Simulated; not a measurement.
# Monolayer VOF2: surface electronic structure, part 2 of 4

Aim: the bands that angle-resolved photoemission would see on monolayer VOF2, and the vacuum level.

DFT, r2SCAN+U, plane-wave PAW, default files, scalar-relativistic.

So far, gap on the k-mesh (eV): step 2 (the crystal that the slab is cut from) 2.02.

### Step 3. Relaxation

System of this step: VOF2. The cell holds 4 atoms: 2 F, 1 V and 1 O. Cell: a = 3.732 Å, b = 3.085 Å, c = 17.495 Å, α = 90.0°, β = 90.0°, γ = 90.0°. It derives from VOF2. How the cell was made: sheets cut from a layered crystal; 1 sheet. Regions: L1, 1 atom (1 F); L2, 2 atoms (1 V and 1 O); L3, 1 atom (1 F). Vacuum lies along c.

Levels and vacuum steps follow bond lengths, so the atoms are relaxed first. A dispersion term is on.

Contents of input.yaml:

```yaml
crystal:
  lattice:
    - [3.731866115, 0.0, 0.0]
    - [0.0, 3.085137196, 0.0]
    - [0.0, 0.0, 17.4951214101]
  atoms:
    - { symbol: F, position: [0.522729, 0.019705806, 0.571309062] }
    - { symbol: V, position: [0.4688635, 0.519778769, 0.5], spin: 2.0 }
    - { symbol: O, position: [0.0182465, 0.519778769, 0.5] }
    - { symbol: F, position: [0.522729, 0.019851732, 0.428690938] }
magnetization:
  spin_polarized: true
kpoints:
  mp_grid: { grid: [6, 8, 1] }
scf:
  occupations: { method: fermi_dirac, width: 0.02 }
  n_extra_bands: 8
hamiltonian:
  xc: r2scan
  pseudopotentials: { kind: paw }
  dispersion: d3bj
  hubbard: [{ species: V, l: d, u_eff: 1.6 }]
output:
  forces: true
  write_potential: true
  volumetric_format: []
relax:
  f_tol: 0.03
  max_steps: 45
```

Launch:

```
$ dft run input.yaml --threads 2 --pin off --max-ram 4096MiB --backend cpu --events-out ev --progress --plain --runs-dir out
```

Numbers of over 12 decimals in the logs are rounded to 6 here.

The program printed:

```text
Warning: the engine holds no damping parameters fitted to this dispersion correction and functional, so the run takes those fitted to r2scan beside the three-body term, which d3bj leaves out (hamiltonian.dispersion, under Limitations)
[...]
Crystal: 4 atoms, lattice volume = 201.427 Å³
Basis set: ecut = 500 eV, 5125 PW (Γ), exchange–correlation on 120×96×512 points (64 copies of the dense FFT grid, shifted against one another)
Bands: 25, of which v1, the nominal top of the filled ones, is band 17 counted from 1 (16 counted from 0)
Symmetry: 2 space group operations
[...]
k-points: 20 of 48 (time reversal used)
[...]
Starting moments: Σ|m| = 2 μB on 1 of 4 sites
[...]
SCF iter   1: F=—  HF=-5110.414745 eV  |F-HF|=—  |Δ(HF+E_count)|=         —  Δρ=5.80e-2 (↑5.80e-2 ↓4.39e-2)  dr2=1.99e1  dr2_τ=3.12e-1  dr2_m=5.62e-1  M=1.000 μB ∫|m|=1.242 μB  β_m=0.30  ethr=3.10e-3  ⟨swp⟩=6.9  Hψ=4868  notcnv=0
[...]
SCF iter   2: F=—  HF=-5106.516029 eV  |F-HF|=—  |Δ(HF+E_count)|=    3.90e0  Δρ=2.22e-2 (↑2.22e-2 ↓1.63e-2)  dr2=1.53e0  dr2_τ=7.93e-2  dr2_m=2.73e-1  M=1.000 μB ∫|m|=1.611 μB  β_m=0.30  ethr=3.10e-3  ⟨swp⟩=3.2  Hψ=2402  notcnv=0  defer=134  κ⁻¹=1.0e0(r=1)
[...]
spin=Collinear: Resta preconditioning applied to the charge; magnetization (m = ρ↑ − ρ↓) channel mixes plain (no charge-response kernel on spin).
SCF iter   3: F=—  HF=-5106.766882 eV  |F-HF|=—  |Δ(HF+E_count)|=   2.51e-1  Δρ=1.57e-2 (↑1.57e-2 ↓1.08e-2)  dr2=3.53e-1  dr2_τ=2.34e-2  dr2_m=1.45e-1  M=1.000 μB ∫|m|=1.717 μB  β_m=1.00  ethr=3.10e-3  ⟨swp⟩=2.6  Hψ=1752  notcnv=0  defer=141  κ⁻¹=8.4e-3(r=2)
[...]
SCF iter  13: F=-5107.151465 eV  HF=-5107.151457 eV  |F-HF|=8.13e-6  |Δ(HF+E_count)|=   3.10e-5  Δρ=1.78e-5 (↑1.78e-5 ↓1.48e-5)  dr2=3.74e-7  dr2_τ=3.28e-8  dr2_m=2.86e-7  M=1.000 μB ∫|m|=1.456 μB  ethr=1.73e-9  ⟨swp⟩=7.1  Hψ=6637  notcnv=0
SCF 1 converged in 13 iterations: F = -5107.151465 eV  dr2 = 3.74e-7
[...]
relax step   1: F+E_penalty+E_count = -5107.15146538 eV  Δ(F+E_penalty+E_count) = +0.000e0 eV  max|allowed force component| = 1.427e0 eV/Å  Δτ_max = 0.0000 Å  (13 SCF iters, dr2 threshold 2.25e-5 eV, accepted)
[...]
Starting moments: Σ|m| = 2 μB on 1 of 4 sites; this step starts from the density that it was given
[...]
iter 1 solved again at ethr=5.25e-5 eV; its pass at ethr=3.10e-3 eV (dr2=1.73e-2 eV) is discarded
[...]
SCF iter   6: F=-5107.196353 eV  HF=-5107.196340 eV  |F-HF|=1.35e-5  |Δ(HF+E_count)|=   4.47e-5  Δρ=4.39e-5 (↑4.39e-5 ↓3.94e-5)  dr2=2.92e-6  dr2_τ=2.04e-7  dr2_m=6.24e-7  M=1.000 μB ∫|m|=1.431 μB  ethr=6.66e-8  ⟨swp⟩=10.0  Hψ=6470  notcnv=0
SCF 2 converged in 6 iterations: F = -5107.196353 eV  dr2 = 2.92e-6
  Residual-converged pass: ⟨swp⟩=1.0  Hψ=1161  notcnv=0  max |occ|·‖R‖ = 7.0e-9 eV (tolerance 1.0e-8 eV)  dr2=2.92e-6  dr2_τ=2.04e-7  dr2_m=6.24e-7  dr2_onsite=9.47e-6  max |Δocc| = 0.0e0
relax step   2: F+E_penalty+E_count = -5107.19635306 eV  Δ(F+E_penalty+E_count) = -4.489e-2 eV  max|allowed force component| = 1.042e0 eV/Å  Δτ_max = 0.0293 Å  (6 SCF iters, dr2 threshold 1.00e-4 eV, accepted)
SCF iter   1: F=—  HF=-5107.198040 eV  |F-HF|=—  |Δ(HF+E_count)|=         —  Δρ=2.49e-3 (↑2.49e-3 ↓2.26e-3)  dr2=4.63e-2  dr2_τ=2.43e-2  dr2_m=1.05e-3  M=1.000 μB ∫|m|=1.433 μB  β_m=1.00  ethr=3.93e-4  ⟨swp⟩=4.0  Hψ=2818  notcnv=0  defer=160
[...]
SCF iter   7: F=-5107.221340 eV  HF=-5107.221332 eV  |F-HF|=7.95e-6  |Δ(HF+E_count)|=   2.85e-5  Δρ=2.72e-5 (↑2.72e-5 ↓1.82e-5)  dr2=8.84e-7  dr2_τ=5.48e-8  dr2_m=5.77e-7  M=1.000 μB ∫|m|=1.385 μB  ethr=1.42e-8  ⟨swp⟩=7.6  Hψ=6113  notcnv=0
SCF 3 converged in 7 iterations: F = -5107.221340 eV  dr2 = 8.84e-7
[...]
relax step   3: F+E_penalty+E_count = -5107.22133976 eV  Δ(F+E_penalty+E_count) = -2.499e-2 eV  max|allowed force component| = 1.188e-1 eV/Å  Δτ_max = 0.0246 Å  (7 SCF iters, dr2 threshold 6.79e-5 eV, accepted)
[...]
relax step   4: F+E_penalty+E_count = -5107.22279237 eV  Δ(F+E_penalty+E_count) = -1.453e-3 eV  max|allowed force component| = 5.519e-2 eV/Å  Δτ_max = 0.0061 Å  (8 SCF iters, accepted)
[...]
relax step   5: F+E_penalty+E_count = -5107.22296795 eV  Δ(F+E_penalty+E_count) = -1.756e-4 eV  max|allowed force component| = 3.615e-2 eV/Å  Δτ_max = 0.0047 Å  (7 SCF iters, accepted)
SCF iter   1: F=—  HF=-5107.222908 eV  |F-HF|=—  |Δ(HF+E_count)|=         —  Δρ=1.03e-4 (↑1.03e-4 ↓5.17e-5)  dr2=1.89e-5  dr2_τ=4.67e-5  dr2_m=4.58e-6  M=1.000 μB ∫|m|=1.379 μB  β_m=1.00  ethr=2.82e-7  ⟨swp⟩=2.0  Hψ=2448  notcnv=0  defer=160
[...]
SCF iter   5: F=-5107.222993 eV  HF=-5107.222993 eV  |F-HF|=4.64e-8  |Δ(HF+E_count)|=   4.73e-7  Δρ=5.45e-6 (↑4.90e-6 ↓5.45e-6)  dr2=4.75e-8  dr2_τ=3.65e-9  dr2_m=4.35e-10  M=1.000 μB ∫|m|=1.380 μB  ethr=3.03e-10  ⟨swp⟩=7.0  Hψ=5698  notcnv=0
SCF 6 converged in 5 iterations: F = -5107.222993 eV  dr2 = 4.75e-8
relax step   6: F+E_penalty+E_count = -5107.22299290 eV  Δ(F+E_penalty+E_count) = -2.495e-5 eV  max|allowed force component| = 7.425e-4 eV/Å  Δτ_max = 0.0012 Å  (5 SCF iters, accepted)
NSCF: frozen V_eff on 20 k-points
the band table was solved once a step of the walk had ended and its energy, with any forces and stress, was formed, with the checks that follow a solve (5681 applications of the Hamiltonian). They found nothing against the state; the energy, forces and stress were not computed again (output.eigenvalues in the input reference)
[...]
SCF iter   3: F=-5107.222993 eV  HF=-5107.222993 eV  |F-HF|=4.75e-9  |Δ(HF+E_count)|=   2.89e-8  Δρ=1.18e-6 (↑1.18e-6 ↓9.47e-7)  dr2=2.33e-9  dr2_τ=1.55e-10  dr2_m=2.21e-10  M=1.000 μB ∫|m|=1.380 μB  ethr=6.32e-11  ⟨swp⟩=5.4  Hψ=4986  notcnv=0
SCF 7 converged in 3 iterations: F = -5107.222993 eV  dr2 = 2.33e-9
[...]
WARN: The output density's exchange-correlation potential varies sharply where the density is thin. Do not read a vacuum level from v_tot or v_xc, or from such a field of the output density. On a cell that repeats whose density bears no net charge and no dipole along the vacuum's axis use v_es (v_loc + v_h of the components); under efield.dipole_correction with no amplitude use v_es + v_field, which holds any externa [...]
SCF converged after 3 iterations
Stability not checked: this state was not tested for a lower state beside it, because the mixer in use, unlike msr1, does not test its closes by its own steps (another_mixer; see scf.mixing.algorithm and scf.lower_state_search)
an eigenvalue changed by more than its tolerance at an iteration that met the thresholds in force, so the SCF went on 1 time: the last check found none over its tolerance
Magnetization: 1.0000 μB (17.0000 up, 16.0000 down)
Absolute magnetization: 1.3803 μB (∫|ρ↑−ρ↓|, with the PAW one-centre terms)
[...]
Per-site moments (μB) at R_I (Å): [(0.00858953, 0.813234), (0.768263, 0.668836), (-0.142090, 0.668836), (0.00858953, 0.813234)]
Free energy (F): -5107.222993 eV
[...]
Internal energy: -5107.222993 eV  (E = F + TS)
E sigma→0 (E₀):  -5107.222993 eV
Fermi energy:    -4.059410 eV
[...]
--- Forces (eV/Å), atoms counted from 1 ---
  atom   1  F      0.00009630     0.00000663     0.00016247
  atom   2  V     -0.00027305     0.00000000     0.00000000
  atom   3  O      0.00024229     0.00000000    -0.00000000
  atom   4  F      0.00009630    -0.00000663    -0.00016247
  max |Σ_I F_I| component: 1.62e-4 eV/Å
--- Band table (eV; the first three rows and the last of 40) ---
  k-point 0 ↑: bands = [... 13 lower, -7.2084, -7.1628, -6.6302, -5.1640, -2.8817, -2.7733, -1.4003, -0.0977, ... 4 higher]
  k-point 1 ↑: bands = [... 13 lower, -7.1971, -7.1298, -6.7298, -5.2116, -2.8824, -2.8242, -1.3612, -0.2608, ... 4 higher]
  k-point 2 ↑: bands = [... 13 lower, -7.3117, -7.0593, -6.9378, -5.3360, -2.9111, -2.8553, -1.3190, -0.5731, ... 4 higher]
  k-point 19 ↓: bands = [... 13 lower, -8.1076, -7.9872, -6.7664, -0.7278, -0.6786, -0.6773, -0.5701, 2.2897, ... 4 higher]
Occupation matrices written to <dir>
--- The result so far, ahead of a search for a lower minimum behind the relaxation; the run's own can be another ---
--- Relaxed structure (6 steps of the walk, 6 accepted, 0 SCFs on fresh bases) ---
  F+E_penalty+E_count = -5107.22299290 eV   max|allowed force component| = 7.425e-4 eV/Å
  atoms:
    - { symbol: F, position: [0.522692, 0.019779, 0.568921] }
    - { symbol: V, position: [0.460832, 0.519779, 0.5] }
    - { symbol: O, position: [0.026352, 0.519779, 0.5] }
    - { symbol: F, position: [0.522692, 0.019779, 0.431079] }
--- Search for a lower minimum behind the relaxation: the rows below count on from the relaxation's ---
SCF iter   1: F=-5094.843744 eV  HF=-5110.041233 eV  |F-HF|=1.52e1  |Δ(HF+E_count)|=         —  Δρ=6.03e-2 (↑6.03e-2 ↓4.33e-2)  dr2=1.84e1  dr2_τ=3.34e-1  dr2_m=9.08e-1  M=1.000 μB ∫|m|=1.253 μB  β_m=0.30  ethr=3.10e-3  ⟨swp⟩=6.8  Hψ=4978  notcnv=0
[...]
SCF iter  16: F=-5107.222993 eV  HF=-5107.222993 eV  |F-HF|=4.97e-8  |Δ(HF+E_count)|=   4.09e-7  Δρ=7.92e-7 (↑7.92e-7 ↓7.89e-7)  dr2=2.01e-9  dr2_τ=1.21e-10  dr2_m=2.67e-10  M=1.000 μB ∫|m|=1.380 μB  ethr=7.29e-11  ⟨swp⟩=3.1  Hψ=2123  notcnv=0
SCF 1 converged in 16 iterations: F = -5107.222993 eV  dr2 = 2.01e-9
a single-point calculation of the run's input, under the relaxation's own `scf.mixing.negative_modes` where the relaxation goes by `scf.lower_state_search: light` itself or types `scf.max_iter`, was made at the relaxed geometry, from the atoms, in 16 SCF iterations in all. It converged +0.0 meV from the relaxation's final energy, with moments (0.01, 0.77, -0.14, 0.01 Bohr magnetons, atom by atom), which does not count as lower, and the relaxation's result stands. No further magnetic order was relaxed to its end, and one can end lower (see `relax.adjacent_minimum`). Of the state that the single point found these notices stand: [rest of the remark cut]
SCF converged after 3 iterations
[...]
Magnetization: 1.0000 μB (17.0000 up, 16.0000 down)
Absolute magnetization: 1.3803 μB (∫|ρ↑−ρ↓|, with the PAW one-centre terms)
[...]
Per-site moments (μB) at R_I (Å): [(0.00858953, 0.813234), (0.768263, 0.668836), (-0.142090, 0.668836), (0.00858953, 0.813234)]
Free energy (F): -5107.222993 eV
[...]
Internal energy: -5107.222993 eV  (E = F + TS)
E sigma→0 (E₀):  -5107.222993 eV
Fermi energy:    -4.059410 eV
[...]
--- Forces (eV/Å), atoms counted from 1 ---
  atom   1  F      0.00009630     0.00000663     0.00016247
  atom   2  V     -0.00027305     0.00000000     0.00000000
  atom   3  O      0.00024229     0.00000000    -0.00000000
  atom   4  F      0.00009630    -0.00000663    -0.00016247
  max |Σ_I F_I| component: 1.62e-4 eV/Å
--- Band table (eV; the first three rows and the last of 40) ---
  k-point 0 ↑: bands = [... 13 lower, -7.2084, -7.1628, -6.6302, -5.1640, -2.8817, -2.7733, -1.4003, -0.0977, ... 4 higher]
  k-point 1 ↑: bands = [... 13 lower, -7.1971, -7.1298, -6.7298, -5.2116, -2.8824, -2.8242, -1.3612, -0.2608, ... 4 higher]
  k-point 2 ↑: bands = [... 13 lower, -7.3117, -7.0593, -6.9378, -5.3360, -2.9111, -2.8553, -1.3190, -0.5731, ... 4 higher]
  k-point 19 ↓: bands = [... 13 lower, -8.1076, -7.9872, -6.7664, -0.7278, -0.6786, -0.6773, -0.5701, 2.2897, ... 4 higher]
--- Relaxed structure (6 steps of the walk, 6 accepted, 0 SCFs on fresh bases) ---
  F+E_penalty+E_count = -5107.22299290 eV   max|allowed force component| = 7.425e-4 eV/Å
  atoms:
    - { symbol: F, position: [0.522692, 0.019779, 0.568921] }
    - { symbol: V, position: [0.460832, 0.519779, 0.5] }
    - { symbol: O, position: [0.026352, 0.519779, 0.5] }
    - { symbol: F, position: [0.522692, 0.019779, 0.431079] }
```

Wall time 2 min (2 threads of Intel Xeon 6975P-C (Granite Rapids), shared host); peak memory 1.1 GiB.

Relaxation path:

| step | energy less that of the first step (eV) | largest force component (eV/Å) |
| --- | --- | --- |
| 1 | 0.0000 | 1.4265 |
| 2 | -0.0449 | 1.0422 |
| 3 | -0.0699 | 0.1188 |
| 4 | -0.0713 | 0.0552 |
| 5 | -0.0715 | 0.0361 |
| 6 | -0.0715 | 0.0007 |
| 6 | -0.0715 | 0.0007 |

The run keeps the 2 symmetry operations that it works with, so distortions that break them were not tested.

The atoms that moved most (Å):

| atom | dx | dy | dz | length |
| --- | --- | --- | --- | --- |
| F4 | 0.000 | 0.000 | 0.042 | 0.042 |
| F1 | 0.000 | 0.000 | -0.042 | 0.042 |
| O3 | 0.030 | 0.000 | 0.000 | 0.030 |
| V2 | -0.030 | 0.000 | 0.000 | 0.030 |

Final coordinates:

```cif
data_structure
_symmetry_space_group_name_H-M 'P 1'
_symmetry_Int_Tables_number 1
_cell_length_a 3.7319
_cell_length_b 3.0851
_cell_length_c 17.4951
_cell_angle_alpha 90.000
_cell_angle_beta 90.000
_cell_angle_gamma 90.000
_cell_volume 201.43
loop_
_atom_site_label
_atom_site_type_symbol
_atom_site_fract_x
_atom_site_fract_y
_atom_site_fract_z
_atom_site_occupancy
F1 F 0.52269 0.01978 0.56892 1
V2 V 0.46083 0.51978 0.50000 1
O3 O 0.02635 0.51978 0.50000 1
F4 F 0.52269 0.01978 0.43108 1
```

Numbers from this step:

```
free energy                                                         : -5107.2230 eV
Fermi energy                                                        : -4.059 eV
magnetization                                                       : 1 μB
absolute magnetization                                              : 1.380 μB
site moments                                                        : 0.008590, 0.7683, -0.1421, 0.008590 μB
gap on the k-mesh                                                   : 2.216 eV
ionisation potential, upper face                                    : 8.139 eV
upper vacuum level less the lowest empty level (Kohn–Sham affinity) : 5.923 eV
ionisation potential, lower face                                    : 8.139 eV
```

The relaxation ends 18 meV an atom lower, with a largest force component of 7.4e-4 eV/Å.

### Step 4. Bands by layer

The main run: bands along the zone's path, the projected DOS and the planar potential.

Contents of input.yaml:

```yaml
crystal:
  lattice:
    - [3.731866115, 0.0, 0.0]
    - [0.0, 3.085137196, 0.0]
    - [0.0, 0.0, 17.4951214101]
  atoms:
    - { symbol: F, position: [0.5226920426, 0.0197785322, 0.5689211233] }
    - { symbol: V, position: [0.4608318022, 0.519778769, 0.5], spin: 2.0 }
    - { symbol: O, position: [0.0263521126, 0.519778769, 0.5] }
    - { symbol: F, position: [0.5226920426, 0.0197790058, 0.4310788767] }
magnetization:
  spin_polarized: true
kpoints:
  mp_grid: { grid: [8, 8, 1] }
scf:
  occupations: { method: fermi_dirac, width: 0.02 }
  n_extra_bands: 8
hamiltonian:
  xc: r2scan
  pseudopotentials: { kind: paw }
  hubbard: [{ species: V, l: d, u_eff: 1.6 }]
output:
  forces: true
  write_potential: true
  volumetric_format: []
  efg: { contact_densities: true }
  dos:
    projected: true
    de: 0.05
    e_range: [-30, 12]
    method: { smearing: { sigma: 0.12, scheme: gaussian } }
  eigenstates:
    kpoints:
      - [0.5, 0.0, 0.0]
      - [0.45, 0.0, 0.0]
      - [0.4, 0.0, 0.0]
      - [0.35, 0.0, 0.0]
      - [0.3, 0.0, 0.0]
      - [0.25, 0.0, 0.0]
      # [... 40 more points ...]
      - [0.5, 0.07142857, 0.0]
      - [0.5, 0.03571429, 0.0]
    e_range: [-8.0, 6.0]
    unfold:
      supercell_matrix: [[1, 0, 0], [0, 1, 0], [0, 0, 1]]
      layers:
        axis: 3
        edges: [0.200056, 0.400112, 0.414401, 0.585599, 0.599888, 0.799944]
```

The program printed:

```text
Warning: the atoms were moved onto the symmetric positions of the space group found under crystal.symmetry.tolerance 1.0e-5 (fractional; no operation is sought that the atoms, as they stand in a round, miss by more than twice it, and no atom is moved by as much as it), and the run uses the moved positions. Before a round's move an operation carried an atom to 1.46e-6 Å from where it should land, the largest such dist [...]
[...]
Crystal: 4 atoms, lattice volume = 201.427 Å³
Basis set: ecut = 500 eV, 5125 PW (Γ), exchange–correlation on 120×96×512 points (64 copies of the dense FFT grid, shifted against one another)
Bands: 25, of which v1, the nominal top of the filled ones, is band 17 counted from 1 (16 counted from 0)
Symmetry: 4 space group operations
[...]
k-points: 25 of 64 (time reversal used)
[...]
Starting moments: Σ|m| = 2 μB on 1 of 4 sites
[...]
SCF iter   1: F=—  HF=-5109.915378 eV  |F-HF|=—  |Δ(HF+E_count)|=         —  Δρ=6.03e-2 (↑6.03e-2 ↓4.33e-2)  dr2=1.84e1  dr2_τ=3.34e-1  dr2_m=9.08e-1  M=1.000 μB ∫|m|=1.252 μB  β_m=0.30  ethr=3.10e-3  ⟨swp⟩=6.9  Hψ=6049  notcnv=0
[...]
SCF iter  16: F=-5107.100593 eV  HF=-5107.100593 eV  |F-HF|=5.19e-8  |Δ(HF+E_count)|=   4.02e-7  Δρ=8.07e-7 (↑7.96e-7 ↓8.07e-7)  dr2=2.05e-9  dr2_τ=1.26e-10  dr2_m=2.85e-10  M=1.000 μB ∫|m|=1.380 μB  ethr=7.21e-11  ⟨swp⟩=10.8  Hψ=7867  notcnv=0
SCF 1 converged in 16 iterations: F = -5107.100593 eV  dr2 = 2.05e-9
[...]
SCF converged after 16 iterations
Magnetization: 1.0000 μB (17.0000 up, 16.0000 down)
Absolute magnetization: 1.3804 μB (∫|ρ↑−ρ↓|, with the PAW one-centre terms)
[...]
Per-site moments (μB) at R_I (Å): [(0.00860635, 0.813235), (0.768281, 0.668836), (-0.142149, 0.668836), (0.00860635, 0.813235)]
Free energy (F): -5107.100593 eV
[...]
Internal energy: -5107.100593 eV  (E = F + TS)
E sigma→0 (E₀):  -5107.100593 eV
Fermi energy:    -4.056817 eV
[...]
--- Forces (eV/Å), atoms counted from 1 ---
  atom   1  F      0.00033463     0.00000000     0.00414726
  atom   2  V      0.00194562     0.00000000     0.00000000
  atom   3  O     -0.00251317     0.00000000    -0.00000000
  atom   4  F      0.00033463     0.00000000    -0.00414726
  max |Σ_I F_I| component: 1.02e-4 eV/Å
[...]
atom   1  F  V_zz =    +8.059567   η = 0.8547   by run symmetry: allowed
[...]
atom   2  V  V_zz =    +2.337105   η = 0.4190   by run symmetry: allowed
[...]
atom   3  O  V_zz =    -0.418611   η = 0.9688   by run symmetry: allowed
[...]
atom   4  F  V_zz =    +8.059567   η = 0.8547   by run symmetry: allowed
[...]
--- Band table (eV; the first three rows and the last of 50) ---
  k-point 0 ↑: bands = [... 13 lower, -7.2085, -7.1630, -6.6303, -5.1638, -2.8815, -2.7731, -1.4003, -0.0975, ... 4 higher]
  k-point 1 ↑: bands = [... 13 lower, -7.1972, -7.1299, -6.7299, -5.2114, -2.8822, -2.8240, -1.3613, -0.2606, ... 4 higher]
  k-point 2 ↑: bands = [... 13 lower, -7.3118, -7.0595, -6.9379, -5.3357, -2.9109, -2.8551, -1.3191, -0.5728, ... 4 higher]
  k-point 24 ↓: bands = [... 13 lower, -8.1075, -7.9874, -6.7665, -0.7276, -0.6785, -0.6771, -0.5699, 2.2897, ... 4 higher]
Occupation matrices written to <dir>
```

It took 47 s on 2 threads; peak memory 1.1 GiB.

Numbers from this step:

```yaml
free_energy: -5107.1006 eV
fermi_energy: -4.057 eV
site_moments: 0.008606, 0.7683, -0.1421, 0.008606 μB
symmetry_operations: 4
```

A(k,E), total, spin up over k along the path and E. Zero: valence-band maximum.

Ten even steps from '0' (0.06 eV⁻¹) to '9' (4.33 eV⁻¹), each cell a mean:
```
000220011232211132111112232210
100012111122333442223332211111
553001222222222100145555555555
013510000000000003521110000000
000155444333334453100000000000
000001223333333210000000000000
000000000000000000000000000000
000000000000000000000000000000
000000000000000000000000000000
222222222322211000000112222222
000000000001122222222221000000
111001111000000000011111000011
223555455555433322322223354332
333225555556677764210013322333
333553333333344454455431123333
344323444445443345334454211133
444567765433334434433323323444
334442123322246676866653356643
445422223467642234453248975344
343222222333332223468886555543
433333222100001111111111122345
000000000000000000000000000000
```
Columns: k along the path (Å⁻¹) from 0 to 3.72 (not evenly spaced); rows upwards: E (eV) from -6.59 to 4.84.

A(k,E), total, spin dn over k along the path and E. Zero: valence-band maximum.

Ten even steps from '0' (0.04 eV⁻¹) to '9' (4.45 eV⁻¹), each cell a mean:
```
652111223467777655579999877666
457633333211122223664344444444
001354322111222345200000000000
000013445555444420000000000000
000000000000000000000000000000
000000000000000000000000000000
000000000000000000000000000000
000000000000000000000000000000
000000000000000000000000000000
000000000000000000000000000000
000000000000000000000000000000
000000000000000000000000000000
333444444332211111232233344333
333346556777776665211113333333
434554444444556664555432233334
334223444444444345444454211133
444566665433344434433323334444
334432123433456666876665566643
556433334567532224454457887555
664333333211223333356765444556
100000000000000000000100001111
000000000000000000000000000000
```
Columns: k along the path (Å⁻¹) from 0 to 3.72 (not evenly spaced); rows upwards: E (eV) from -6.59 to 4.84.

(Continued in part 3 of 4.)

[Logs are printed without paths, hosts, clocks, repeated set-up lines and the standing remarks that a program may print on its own settings, such as how far it seeks lower states.]

[Hosts, paths, dates, database ids (printed as entryN), source tags and the programs' standing remarks are cut or masked in the printed files.]

[Maps of the electrostatic potential energy from the program leave out the sawtooth potential of an applied field or a dipole correction, so their vacuum need not be flat; work functions include it.]
